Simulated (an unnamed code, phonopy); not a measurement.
Entries from a set of simulations; values are calculated unless marked as measured.

HfN (Fm-3m): a volume series of phonon spectra. The structure is cubic, space group Fm-3m (No. 225). The conventional cell has a = 4.502 Å, b = 4.502 Å, c = 4.502 Å, α = 90.00°, β = 90.00°, γ = 90.00°. Hf has 6 N at 2.25 Å nearest. Nearest to N lie 6 Hf at 2.25 Å. Farther neighbours and most contacts between anions are not listed. The calculation used DFT PBEsol, scalar-relativistic, plane waves, PAW; PAW set soft_1 in the unnamed code and phonopy 4.10.0, with cutoff 420 eV, 16×16×16 k-mesh, Methfessel-Paxton occupations, smearing width 0.2 eV, search for lower states off, 4×4×4 q-mesh, PAW set soft 1 in one of its runs. The volume expansion coefficient at 300 K is 19.47 1e-6/K. The isothermal bulk modulus at 300 K is 273.0 GPa and the C_P at 300 K is 20.09 J/mol-atom/K. The Grüneisen parameter at 300 K is 1.853. The mean mode Grüneisen parameter at 300 K is 1.82. It took 14 runs, 28 min in all on 8 threads of Arm Neoverse V1, shared host (the runs of this entry). Near room temperature HfN expands by 19.5 × 10⁻⁶/K in volume by PBEsol, with C_P = 20.1 J/(mol K) per mole of atoms and B_T = 273 GPa. C_P at room temperature is 81 % of the classical 3R an atom, so the stiffest modes are still partly frozen out. The database entry behind the starting cell differs from later determinations by our own check (about 0.3 % short). This run has no spin polarisation although its electron count is odd. The fit leaves out the electrons' free energy, which adds to C_P and to the expansion of a metal at high temperature. The cell has an odd number of electrons and the run has no spin polarisation, so it is forced to be a metal; the real compound may order or distort.

Grüneisen parameters and expansion of Ir (Iridium, Fm-3m). Symmetry: Fm-3m, No. 225, cubic system. Conventional cell: a = 3.810 Å, b = 3.810 Å, c = 3.810 Å, α = 90.00°, β = 90.00°, γ = 90.00°. Ir has 12 Ir at 2.69 Å nearest. The calculation used DFT LDA, scalar-relativistic, plane waves, PAW; PAW set soft_1 in the unnamed code and phonopy 4.10.0, with cutoff 420 eV, 20×20×20 k-mesh, Methfessel-Paxton occupations, smearing width 0.2 eV, search for lower states off, 4×4×4 q-mesh, PAW set soft 1 in one of its runs. The volume expansion coefficient at 300 K is 17.88 1e-6/K, the isothermal bulk modulus at 300 K is 393.0 GPa and the C_P at 300 K is 24.18 J/mol-atom/K. The Grüneisen parameter at 300 K is 2.469. The mean mode Grüneisen parameter at 300 K is 2.44. It took 14 runs, 8.4 min in all on 8 threads of Arm Neoverse V1, shared host (the runs of this entry). Near room temperature Iridium expands by 17.9 × 10⁻⁶/K in volume by LDA, with C_P = 24.2 J/(mol K) per mole of atoms and B_T = 393 GPa. The q-mesh is coarse, and the expansion can converge slowly with it. The database entry behind the starting cell differs from later determinations by our own check (0.1 to 0.3 % short, probably kX units). The fit leaves out the electrons' free energy, which adds to C_P and to the expansion of a metal at high temperature.

[Hosts, paths, dates, database ids (printed as entryN), source tags and the programs' standing remarks are cut or masked in the printed files.]

[A step with changed settings may run another functional than the one named; its input shows which.]
